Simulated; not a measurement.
**CeAlAu: unfolded bands**

Aim: the bands of CeAlAu unfolded onto the small cell's zone, to see what the superstructure does to them. Spin–orbit coupling is left out of the bands unless a step names it.

Method: DFT, LDA+U, plane-wave PAW, default files, scalar-relativistic.

In doubt: a part-filled 4f shell, where there is one, can sit in one of many states, so energies may not be the lowest and differences between runs may mislead; derivatives with an open 4f shell can jump between states, which bears on forces and vibrations.

### 1. The structure

Symmetry: P6_3/mmc, No. 194, hexagonal system. The conventional cell has a = 4.523 Å, b = 4.523 Å, c = 7.564 Å, α = 90.00°, β = 90.00°, γ = 120.00°. Nearest to Au lie 3 Al at 2.61 Å and 6 Ce at 3.22 Å. Ce has 6 Au at 3.22 Å and 6 Al at 3.22 Å nearest. Al has 3 Au at 2.61 Å and 6 Ce at 3.22 Å nearest. Farther neighbours are not listed.

Coordinates:

```cif
data_structure
_symmetry_space_group_name_H-M 'P 1'
_symmetry_Int_Tables_number 1
_cell_length_a 4.5229
_cell_length_b 4.5229
_cell_length_c 7.5636
_cell_angle_alpha 90.000
_cell_angle_beta 90.000
_cell_angle_gamma 120.000
_cell_volume 134.00
loop_
_atom_site_label
_atom_site_type_symbol
_atom_site_fract_x
_atom_site_fract_y
_atom_site_fract_z
_atom_site_occupancy
Au1 Au 0.66667 0.33333 0.75000 1
Au2 Au 0.33333 0.66667 0.25000 1
Ce3 Ce 0.00000 0.00000 0.00000 1
Ce4 Ce 0.00000 0.00000 0.50000 1
Al5 Al 0.66667 0.33333 0.25000 1
Al6 Al 0.33333 0.66667 0.75000 1
```

### 2. Unfolding onto the small cell

The supercell folds the bands of 2 small cells together. Projecting each state on the small cell's wave vectors undoes that and gives the initial-state part of what angle-resolved photoemission maps, without matrix elements.

The input, input.yaml:

```yaml
crystal:
  lattice:
    - [4.5228848667, 0.0, 0.0]
    - [-2.2614424333, 3.9169331929, 0.0]
    - [0.0, 0.0, 7.5635881311]
  atoms:
    - { symbol: Au, position: [0.6666666667, 0.3333333333, 0.75] }
    - { symbol: Au, position: [0.3333333333, 0.6666666667, 0.25] }
    - { symbol: Ce, position: [0.0, 0.0, 0.0], spin: 1.0 }
    - { symbol: Ce, position: [0.0, 0.0, 0.5], spin: 1.0 }
    - { symbol: Al, position: [0.6666666667, 0.3333333333, 0.25] }
    - { symbol: Al, position: [0.3333333333, 0.6666666667, 0.75] }
magnetization:
  spin_polarized: true
kpoints:
  mp_grid: { grid: [12, 12, 6] }
  band_path:
    path:
      - [[0.0, 0.0, 0.0], [0.5, 0.0, 0.0], [0.333333, 0.333333, 0.0], [0.0, 0.0, 0.0], [0.0, 0.0, 0.5], [0.5, 0.0, 0.5], [0.333333, 0.333333, 0.5], [0.0, 0.0, 0.5]]
      - [[0.5, 0.0, 0.5], [0.5, 0.0, 0.0]]
      - [[0.333333, 0.333333, 0.5], [0.333333, 0.333333, 0.0]]
    npoints: 5
scf:
  occupations: { method: fermi_dirac, width: 0.05 }
  n_extra_bands: 10
hamiltonian:
  xc: lda
  pseudopotentials: { kind: paw }
  hubbard: [{ species: Ce, l: f, u_eff: 5 }]
output:
  forces: true
  stress: true
  dos:
    projected: true
    de: 0.05
    e_range: [-30, 12]
    nscf_kmesh: { grid: [12, 12, 6] }
  fatbands: true
  eigenstates:
    kpoints:
      - [0.0, 0.0, 0.0]
      - [0.05, 0.0, 0.0]
      - [0.1, 0.0, 0.0]
      - [0.15, 0.0, 0.0]
      - [0.2, 0.0, 0.0]
      - [0.25, 0.0, 0.0]
      # [... 29 more points ...]
      - [0.0, 0.0, -0.2]
      - [0.0, 0.0, -0.1]
    e_range: [-9.0, 4.0]
    unfold: { supercell_matrix: [[1, 0, 0], [0, 1, 0], [0, 0, 2]] }
```

On the command line:

```sh
dft run input.yaml --threads 4 --pin off --max-ram 10240MiB --backend cpu --events-out ev --progress --plain --runs-dir out
```

Numbers of over 12 decimals in the logs are rounded to 6 here.

The program printed:

```text
Au: projections on atomic orbitals take those of the free atom [Kr 4d10 4f14] 5s2 5p6 5d10 6s1, of charge +0.00 (hamiltonian.pseudopotentials.projection_atoms); the dataset's partial waves leave at most 9.9e-5 of an orbital's norm unspanned inside its sphere
Ce: projections on atomic orbitals take those of the free atom [Kr 4d10] 4f1 5s2 5p6 5d1 6s2, of charge +0.00 (hamiltonian.pseudopotentials.projection_atoms); the dataset's partial waves leave at most 1.4e-5 of an orbital's norm unspanned inside its sphere
Al: projections on atomic orbitals take those of the free atom [Ne] 3s2 3p1, of charge +0.00 (hamiltonian.pseudopotentials.projection_atoms); the dataset's partial waves leave at most 3.3e-8 of an orbital's norm unspanned inside its sphere
scf.n_extra_bands = 10 over 34 filled bands (N_el = 68.0): the run solves 44 bands
Engine: dft, x86_64-unknown-linux-gnu
Pseudopotentials: kind: paw
Pseudopotential: Au, paw, valence charge 19, recommended cutoff 420 eV (normal), Au.paw
Pseudopotential: Ce, paw, valence charge 12, recommended cutoff 420 eV (normal), Ce.paw
Pseudopotential: Al, paw, valence charge 3, recommended cutoff 420 eV (normal), Al.paw
Functional definition: SPW92
  exchange = slater_x
  correlation = pw_c
Crystal: 6 atoms, lattice volume = 133.995 Å³
Basis set: ecut = 420 eV, 2635 PW (Γ)
Bands: 58, of which v1, the nominal top of the filled ones, is band 34 counted from 1 (33 counted from 0)
Symmetry: 24 space group operations
Space group: P63/mmc (ITA 194), of the structure as read, at distance tolerance 5.1e-5 Å
Magnetic group: BNS 194.263 (UNI 1493), of the structure as read, at distance tolerance 5.1e-5 Å
k-points: 76 of 864
Non-local potential: Au, projectors of the file, l = 0: 3, l = 1: 2, l = 2: 2, l = 3: 1
Non-local potential: Ce, projectors of the file, l = 0: 3, l = 1: 2, l = 2: 2, l = 3: 3
Non-local potential: Al, projectors of the file, l = 0: 2, l = 1: 2, l = 2: 1
PAW form: soft (Blöchl's): semilocal exchange-correlation on the pseudo side does not see the compensation charge
PAW frozen core: Au, regenerated for the run's functional, and the local potential with it (the file was generated under x = pbe(κ = 0.804, μ = 0.219515), c = pbe(β = 0.066725))
PAW frozen core: Ce, regenerated for the run's functional, and the local potential with it (the file was generated under x = pbe(κ = 0.804, μ = 0.219515), c = pbe(β = 0.066725))
PAW frozen core: Al, regenerated for the run's functional, and the local potential with it (the file was generated under x = pbe(κ = 0.804, μ = 0.219515), c = pbe(β = 0.066725))
PAW one-centre angular grid: Au, 590 points (default); XC on 64 Gauss nodes
PAW one-centre angular grid: Ce, 590 points (default); XC on 64 Gauss nodes
PAW one-centre angular grid: Al, 110 points (default); XC on 64 Gauss nodes
Initial density: superposition of atomic densities (chi_scale 0.1, normalization cell, long waves kept (reshape's long-wave potential 0.00 eV rms))
Initial wavefunctions: pseudopotential atomic-orbital guess
Functional: x = slater, c = lda
SCF iter   1: F=—  HF=-39570.058920 eV  |F-HF|=—  |Δ(HF+E_count)|=         —  Δρ=1.31e-1 (↑1.11e-1 ↓1.31e-1)  dr2=1.19e2  dr2_m=1.12e0  M=2.035 μB ∫|m|=2.094 μB  β_m=0.30  ethr=3.10e-3  ⟨swp⟩=4.7  Hψ=34442  notcnv=0  defer=269
preconditioner: auto → Kerker (q_TF=auto, 2.437 Å⁻¹)  [metal: Δε(μ)=0.002 eV  Ē_g=9.048 eV  σ=0.050 eV  W_gap=0.01  n_scr=34 (ndim 8)  ℏωp=22.2 eV  f_vac=0.001  D(μ)=7.19/eV (n_scr^D=66)]
spin=Collinear: Kerker preconditioning applied to the charge; magnetization (m = ρ↑ − ρ↓) channel mixes plain (no charge-response kernel on spin).
SCF iter   2: F=—  HF=-39554.158891 eV  |F-HF|=—  |Δ(HF+E_count)|=    1.59e1  Δρ=5.73e-2 (↑3.02e-2 ↓5.73e-2)  dr2=6.76e0  dr2_m=5.70e-1  M=2.110 μB ∫|m|=2.124 μB  β_m=0.34  ethr=3.10e-3  ⟨swp⟩=3.0  Hψ=19585  notcnv=1
SCF iter   3: F=—  HF=-39552.826675 eV  |F-HF|=—  |Δ(HF+E_count)|=    1.33e0  Δρ=3.25e-2 (↑1.52e-2 ↓3.25e-2)  dr2=1.15e0  dr2_m=2.12e-1  M=2.132 μB ∫|m|=2.144 μB  β_m=0.62  ethr=3.10e-3  ⟨swp⟩=2.7  Hψ=16872  notcnv=0
SCF iter   4: F=—  HF=-39552.627765 eV  |F-HF|=—  |Δ(HF+E_count)|=   1.99e-1  Δρ=4.80e-3 (↑4.79e-3 ↓4.80e-3)  dr2=1.63e-1  dr2_m=2.41e-4  M=2.143 μB ∫|m|=2.152 μB  β_m=0.72  ethr=1.69e-3  ⟨swp⟩=3.4  Hψ=19937  notcnv=0  defer=2
SCF iter   5: F=—  HF=-39552.611947 eV  |F-HF|=—  |Δ(HF+E_count)|=   1.58e-2  Δρ=1.66e-3 (↑1.62e-3 ↓1.66e-3)  dr2=2.25e-2  dr2_m=4.68e-5  M=2.163 μB ∫|m|=2.170 μB  β_m=0.86  ethr=2.40e-4  ⟨swp⟩=2.1  Hψ=15120  notcnv=0  defer=1
SCF iter   6: F=—  HF=-39552.614662 eV  |F-HF|=—  |Δ(HF+E_count)|=   2.72e-3  Δρ=2.52e-4 (↑2.16e-4 ↓2.52e-4)  dr2=5.09e-4  dr2_m=1.08e-5  M=2.185 μB ∫|m|=2.189 μB  β_m=0.93  ethr=3.31e-5  ⟨swp⟩=2.0  Hψ=14023  notcnv=0
SCF iter   7: F=—  HF=-39552.616518 eV  |F-HF|=—  |Δ(HF+E_count)|=   1.86e-3  Δρ=9.34e-5 (↑9.34e-5 ↓6.04e-5)  dr2=1.40e-5  dr2_m=4.26e-6  M=2.204 μB ∫|m|=2.207 μB  β_m=0.96  ethr=7.48e-7  ⟨swp⟩=2.2  Hψ=13404  notcnv=0
Bands: 44, of which v1, the nominal top of the filled ones, is band 34 counted from 1 (33 counted from 0)
Initial density: handed on by an earlier stage of this run
SCF iter   1: F=—  HF=-39548.453861 eV  |F-HF|=—  |Δ(HF+E_count)|=         —  Δρ=2.83e-2 (↑2.83e-2 ↓2.44e-2)  dr2=4.73e-1  dr2_m=7.35e-1  M=-3.660 μB ∫|m|=6.564 μB  ethr=1.47e-6  ⟨swp⟩=9.0  Hψ=43824  notcnv=0  defer=120
iteration 1: the SCF starts in the orbital order of the open f shells that the search before it chose, by its bands or by converging an SCF in each of two, with that order's moments; no other order was found more than 0.2 meV higher (one found slightly lower counts as degenerate)
preconditioner: auto → Kerker (q_TF=auto, 2.437 Å⁻¹)  [metal: Δε(μ)=0.004 eV  Ē_g=9.273 eV  σ=0.050 eV  W_gap=0.02  n_scr=34 (ndim 8)  ℏωp=22.2 eV  f_vac=0.003  D(μ)=1.27/eV (n_scr^D=2)]
spin=Collinear: Kerker preconditioning applied to the charge; magnetization (m = ρ↑ − ρ↓) channel mixes plain (no charge-response kernel on spin).
SCF iter   2: F=—  HF=-39552.743444 eV  |F-HF|=—  |Δ(HF+E_count)|=    4.29e0  Δρ=2.25e-2 (↑2.25e-2 ↓2.10e-2)  dr2=2.31e0  dr2_m=4.02e-1  M=0.614 μB ∫|m|=2.924 μB  β_m=0.30  ethr=1.47e-6  ⟨swp⟩=14.6  Hψ=45725  notcnv=0  defer=17
SCF iter   3: F=—  HF=-39552.677938 eV  |F-HF|=—  |Δ(HF+E_count)|=   6.55e-2  Δρ=1.62e-2 (↑1.58e-2 ↓1.62e-2)  dr2=1.20e0  dr2_m=2.24e-1  M=0.897 μB ∫|m|=2.745 μB  β_m=0.65  ethr=1.47e-6  ⟨swp⟩=6.2  Hψ=24077  notcnv=0  defer=402
SCF iter   4: F=—  HF=-39552.706258 eV  |F-HF|=—  |Δ(HF+E_count)|=   2.83e-2  Δρ=3.52e-3 (↑3.16e-3 ↓3.52e-3)  dr2=5.22e-2  dr2_m=8.98e-3  M=1.791 μB ∫|m|=2.181 μB  β_m=0.72  ethr=1.47e-6  ⟨swp⟩=7.9  Hψ=25263  notcnv=0  defer=491
SCF iter   5: F=—  HF=-39552.719480 eV  |F-HF|=—  |Δ(HF+E_count)|=   1.32e-2  Δρ=1.06e-3 (↑1.06e-3 ↓9.41e-4)  dr2=1.12e-3  dr2_m=9.26e-4  M=2.140 μB ∫|m|=2.180 μB  β_m=0.86  ethr=1.47e-6  ⟨swp⟩=5.6  Hψ=19145  notcnv=0  defer=483
SCF iter   6: F=—  HF=-39552.722812 eV  |F-HF|=—  |Δ(HF+E_count)|=   3.33e-3  Δρ=3.23e-4 (↑2.90e-4 ↓3.23e-4)  dr2=1.46e-4  dr2_m=7.99e-5  M=2.246 μB ∫|m|=2.281 μB  β_m=0.93  ethr=1.47e-6  ⟨swp⟩=2.8  Hψ=12165  notcnv=0  defer=471
SCF iter   7: F=—  HF=-39552.723170 eV  |F-HF|=—  |Δ(HF+E_count)|=   3.58e-4  Δρ=1.17e-4 (↑1.17e-4 ↓8.48e-5)  dr2=2.44e-5  dr2_m=7.80e-6  M=2.278 μB ∫|m|=2.312 μB  β_m=0.96  ethr=2.14e-7  ⟨swp⟩=2.4  Hψ=11769  notcnv=0  defer=466
SCF iter   8: F=—  HF=-39552.723247 eV  |F-HF|=—  |Δ(HF+E_count)|=   7.74e-5  Δρ=6.23e-5 (↑6.23e-5 ↓1.44e-5)  dr2=2.65e-6  dr2_m=1.44e-6  M=2.289 μB ∫|m|=2.322 μB  β_m=0.98  ethr=3.59e-8  ⟨swp⟩=2.7  Hψ=12206  notcnv=0  defer=466
SCF iter   9: F=—  HF=-39552.723300 eV  |F-HF|=—  |Δ(HF+E_count)|=   5.26e-5  Δρ=4.20e-5 (↑4.20e-5 ↓3.75e-5)  dr2=1.71e-6  dr2_m=1.48e-6  M=2.294 μB ∫|m|=2.328 μB  β_m=0.99  ethr=3.90e-9  ⟨swp⟩=3.8  Hψ=15436  notcnv=0  defer=465
SCF iter  10: F=—  HF=-39552.723313 eV  |F-HF|=—  |Δ(HF+E_count)|=   1.28e-5  Δρ=1.35e-5 (↑1.35e-5 ↓1.29e-5)  dr2=5.96e-7  dr2_m=9.53e-8  M=2.290 μB ∫|m|=2.324 μB  β_m=1.00  ethr=2.52e-9  ⟨swp⟩=3.0  Hψ=12014  notcnv=0  defer=465
iter 11 did not close the SCF: its close was put off for a magnetic moment that had not settled (scf_convergence_deferred on its scf_iter line)
SCF iter  11: F=-39552.723314 eV  HF=-39552.723314 eV  |F-HF|=4.24e-8  |Δ(HF+E_count)|=   9.53e-7  Δρ=4.56e-6 (↑4.08e-6 ↓4.56e-6)  dr2=8.28e-8  dr2_m=7.40e-9  M=2.289 μB ∫|m|=2.323 μB  β_m=1.00  ethr=1.47e-10  ⟨swp⟩=17.8  Hψ=50220  notcnv=0
SCF iter  12: F=-39552.723314 eV  HF=-39552.723314 eV  |F-HF|=1.11e-9  |Δ(HF+E_count)|=   2.12e-8  Δρ=7.22e-7 (↑7.22e-7 ↓6.75e-7)  dr2=2.89e-9  dr2_m=1.55e-10  M=2.289 μB ∫|m|=2.322 μB  ethr=1.22e-10  ⟨swp⟩=4.9  Hψ=27679  notcnv=0
SCF 1 converged in 12 iterations: F = -39552.723314 eV  dr2 = 2.89e-9
  greatest PAW one-centre occupation: 1.003 electrons in one spin orbital (limit 2), on the Au atom at site 1 (counted from 0), in its partial waves of l = 0
NSCF: frozen V_eff on 48 k-points
NSCF: frozen V_eff on 76 k-points
[...]
SCF converged after 19 iterations (7 of them in the search for the orbital order of the open f shells)
Magnetization: 2.2888 μB (35.1444 up, 32.8556 down)
Absolute magnetization: 2.2951 μB (∫|ρ↑−ρ↓|, with the PAW one-centre terms)
Spin contamination: 0.0414 ħ² per cell (⟨S²⟩ above its minimum at these occupations)
Per-site moments (μB) at R_I (Å): [(0.00507413, 1.077157), (0.00507413, 1.077157), (1.011767, 1.329909), (1.011767, 1.329909), (0.012880, 1.077157), (0.012880, 1.077157)]
Free energy (F): -39552.723314 eV
Harris-Foulkes:  -39552.723314 eV  (|F-HF|=1.11e-9)
Internal energy: -39552.679320 eV  (E = F + TS)
E sigma→0 (E₀):  -39552.701317 eV
Entropy (-TS):   -0.043994 eV (-7.332 meV/atom)
Fermi energy:    13.228537 eV
--- Per-component energies (eV) ---
  E_band       = -711.531470
  E_kinetic    = 1994.370073
  E_local      = -6229.395491  (includes V_loc(G=0)·N_el)
  E_nonlocal   = 108.022908
  E_hartree    = 2599.835190
  E_xc         = -976.127221
  E_vxc        = -1104.255121  (∫ρ·V_xc dr)
  E_hubbard    = 0.480858  (on-site DFT+U / exact-exchange correction)
  E_vhub       = -4.387891  (the Hubbard potential's part of the band-sum identity)
  E_paw        = -30336.418470  (= ΣΔE_a)
  E_vpaw       = -675.560073  (= ΣTr[D̂ρ^β])
  E_aug_tail   = 0.002553  (compensation charges beyond the density's cutoff)
  E_ewald      = -6715.477289
  E_core_change = 2.027569  (= ΣΔE_core)
  E_smearing   = -0.043994  (= −TS)
  E_closure    = -0.000000  (closes the sum)
  Σ components = -39552.723314   (vs F -39552.723314, Δ=0.00e0)
--- Forces (eV/Å), atoms counted from 1 ---
  atom   1  Au     0.00000000    -0.00000000    -0.00000000
  atom   2  Au    -0.00000000     0.00000000     0.00000000
  atom   3  Ce     0.00000000    -0.00000000    -0.00000000
  atom   4  Ce     0.00000000    -0.00000000     0.00000000
  atom   5  Al     0.00000000    -0.00000000    -0.00000000
  atom   6  Al     0.00000000     0.00000000     0.00000000
  max |Σ_I F_I| component: 1.85e-17 eV/Å
--- Stress (GPa, compression-positive) ---
        0.133709       0.000000       0.000000
        0.000000       0.133709      -0.000000
        0.000000      -0.000000      -0.052806
  P = ⅓ Tr σ = 0.0715 GPa (0.715 kbar)
--- Band table (eV; the first three rows and the last of 152) ---
  k-point 0 ↑: bands = [... 30 lower, 10.9187, 12.4484, 12.4484, 13.3983, 14.4351, 14.4351, 14.9555, 14.9555, ... 6 higher]
  k-point 1 ↑: bands = [... 30 lower, 10.9010, 12.5696, 12.5696, 13.4260, 14.4706, 14.4706, 14.4902, 14.4902, ... 6 higher]
  k-point 2 ↑: bands = [... 30 lower, 11.5304, 12.9038, 12.9038, 13.2597, 13.9256, 13.9256, 14.6581, 14.6581, ... 6 higher]
  k-point 75 ↓: bands = [... 30 lower, 11.7735, 11.7735, 13.5612, 13.5612, 13.5725, 13.5725, 15.7500, 15.7500, ... 6 higher]
Occupation matrices written to <dir>
```

Run time: 69 s. Hardware: 4 threads of Intel Xeon Platinum 8559C (Emerald Rapids), shared host; peak memory 1.4 GiB; 4.2 min of CPU time.

This step gave:

```
free energy                                    : -39552.7233 eV
energy at zero smearing                        : -39552.7013 eV
smearing term TS                               : 0.04399 eV
Fermi energy                                   : 13.23 eV
magnetization                                  : 2.289 μB
absolute magnetization                         : 2.295 μB
site moments                                   : 0.005074, 0.005074, 1.012, 1.012, 0.01288, 0.01288 μB
symmetry operations                            : 24
pressure                                       : 0.07154 GPa
zero of energy                                 : Fermi level
share of occupied states in no projected shell : 0.0068 of the occupied states in the window
DOS at the Fermi level                         : 5.606 states/eV/cell
```

A(k,E), total, spin up over k along the path and E. Zero: Fermi level.

Ten even steps from '0' (0.05 eV⁻¹) to '9' (4.22 eV⁻¹), each cell a mean:
```
343211137743344358656764110112
311211135543212323558621000000
110122331132111111155420000000
122112200001222111321232000000
223454100000122225410032223212
222111100000222344210012111255
331000110001213321100012222432
011100010012121000100002443210
112222233232321111121113544222
222321113323322222233234333222
000110012221000000012121111211
000010013210000000001210010123
111113332211111110002221112222
333456665665433343344333455555
678999998889876668876678999999
555544444444555556666665433334
211112222221111221122211111112
000122122222000000012221111222
001210000001200000121111111100
002100000000110001200000000000
221000000000012221000000000000
100000000000000100000000000000
```
Columns: k along the path (Å⁻¹) from 0 to 4.29; rows upwards: E (eV) from -8.7 to 2.22.

A(k,E), total, spin dn over k along the path and E. Zero: Fermi level.

Values in eV⁻¹, 12 rows by 16 columns, each cell a mean:
```
1.73 1.02 0.57 0.63 2.22 1.76 1.07 1.35 2.06 2.45 2.51 2.64 0.75 0.25 0.21 0.42
0.94 0.70 1.00 1.32 0.47 0.70 0.99 0.92 0.93 0.94 1.69 1.41 0.64 0.29 0.31 0.23
0.96 1.36 1.47 0.74 0.21 0.24 0.62 1.04 1.05 1.84 0.50 0.45 1.08 1.02 1.03 1.44
1.29 0.57 0.28 0.55 0.23 0.33 0.80 1.06 1.25 0.61 0.35 0.32 0.98 1.15 1.41 1.29
0.24 0.63 0.24 0.21 0.47 0.63 0.64 0.44 0.16 0.18 0.40 0.14 0.89 1.33 0.70 0.24
0.16 0.36 0.40 0.26 0.79 0.81 0.47 0.20 0.17 0.11 0.46 0.64 0.59 0.58 0.76 0.49
0.56 0.50 0.73 0.94 1.21 0.77 0.47 0.54 0.45 0.23 0.40 1.00 0.54 0.57 0.81 1.11
1.96 2.36 3.05 3.32 2.90 3.02 2.62 2.05 2.01 2.32 2.22 1.88 2.30 2.77 2.95 2.88
2.26 2.07 1.92 1.87 1.87 1.81 1.95 2.21 2.28 2.29 2.46 2.51 2.23 1.75 1.49 1.76
0.41 0.49 0.98 0.90 0.95 1.02 0.71 0.40 0.40 0.36 0.83 0.96 0.80 0.80 0.88 0.89
0.33 0.77 0.24 0.16 0.13 0.15 0.61 0.53 0.28 0.76 0.39 0.19 0.27 0.25 0.20 0.13
0.70 0.18 0.06 0.06 0.05 0.06 0.09 0.51 0.75 0.25 0.09 0.08 0.07 0.06 0.06 0.05
```
Columns: k along the path (Å⁻¹) from 0 to 4.29; rows upwards: E (eV) from -8.7 to 2.22.

The electronic bands at the labelled points (eV, zero at the Fermi level; # counts the bands kept):

```csv
point,up #18,up #19,up #20,up #21,down #15,down #16,down #17,down #18
Γ,0.17,1.21,1.21,1.73,-0.69,0.37,1.33,1.33
0.60 of the way,-1.08,-0.11,0.06,0.14,-1.69,-1.01,-0.01,0.13
M,-1.09,-0.05,0.03,0.20,-1.68,-0.98,0.04,0.20
0.40 of the way,-0.98,-0.96,-0.25,0.92,-0.98,-0.89,-0.87,-0.15
K,-0.66,-0.66,-0.13,1.50,-2.64,-0.54,-0.54,-0.06
0.40 of the way,-1.14,-0.43,-0.21,0.73,-1.33,-1.04,-0.35,-0.12
Γ,0.17,1.21,1.21,1.73,-0.69,0.37,1.33,1.33
0.40 of the way,0.20,1.14,1.14,1.29,-0.52,0.38,1.29,1.29
A,0.15,0.15,0.15,1.71,0.26,0.26,0.26,0.26
0.60 of the way,-0.59,-0.20,-0.20,0.79,-0.50,-0.50,-0.10,-0.10
L,-0.97,0.25,0.25,0.45,-0.88,-0.88,0.38,0.38
0.40 of the way,-1.19,0.25,0.25,0.35,-1.11,-1.11,0.36,0.36
H,-1.55,0.19,0.19,0.26,-1.46,-1.46,0.33,0.33
0.60 of the way,-0.81,-0.01,-0.01,1.26,-0.75,-0.75,0.12,0.12
A,0.15,0.15,0.15,1.71,0.26,0.26,0.26,0.26
jump to L,-0.97,0.25,0.25,0.45,-0.88,-0.88,0.38,0.38
0.40 of the way,-0.36,-0.24,0.10,0.27,-1.38,-0.27,-0.13,0.19
M,-1.09,-0.05,0.03,0.20,-1.68,-0.98,0.04,0.20
jump to H,-1.55,0.19,0.19,0.26,-1.46,-1.46,0.33,0.33
0.40 of the way,-0.77,-0.31,-0.31,0.89,-2.16,-0.68,-0.20,-0.20
K,-0.66,-0.66,-0.13,1.50,-2.64,-0.54,-0.54,-0.06
```

Of the projections kept (Au s, Au d, Ce s, Ce d, Ce f, Al s, Al p, not projected), the largest for each band there; the rest of the weight can lie on other orbitals:

```csv
point,up #18,up #19,up #20,up #21,down #15,down #16,down #17,down #18
Γ,Ce d 0.85,Ce d 0.77,Ce d 0.77,Ce d 0.92,Ce d 0.72,Ce d 0.86,Ce d 0.76,Ce d 0.76
M,Ce d 0.64,Al p 0.80,Ce d 0.72,Al p 0.81,Ce d 0.60,Ce d 0.64,Al p 0.80,Ce d 0.72
K,Ce d 0.49,Ce d 0.49,Al p 0.91,Ce d 0.73,Al p 0.52,Ce d 0.48,Ce d 0.48,Al p 0.91
Γ,Ce d 0.85,Ce d 0.77,Ce d 0.77,Ce d 0.92,Ce d 0.72,Ce d 0.86,Ce d 0.76,Ce d 0.76
A,Ce d 0.58,Ce d 0.58,Ce d 0.58,Ce d 0.77,Ce d 0.58,Ce d 0.58,Ce d 0.58,Ce d 0.58
L,Al p 0.50,Ce d 0.69,Ce d 0.69,Al p 0.50,Al p 0.50,Al p 0.50,Ce d 0.67,Ce d 0.67
```

(Continued in part 2 of 2.)

[Logs are printed without paths, hosts, clocks, repeated set-up lines and the standing remarks that a program may print on its own settings, such as how far it seeks lower states.]

[Hosts, paths, dates, database ids (printed as entryN), source tags and the programs' standing remarks are cut or masked in the printed files.]

[Maps of the electrostatic potential energy from the program leave out the sawtooth potential of an applied field or a dipole correction, so their vacuum need not be flat; work functions include it.]
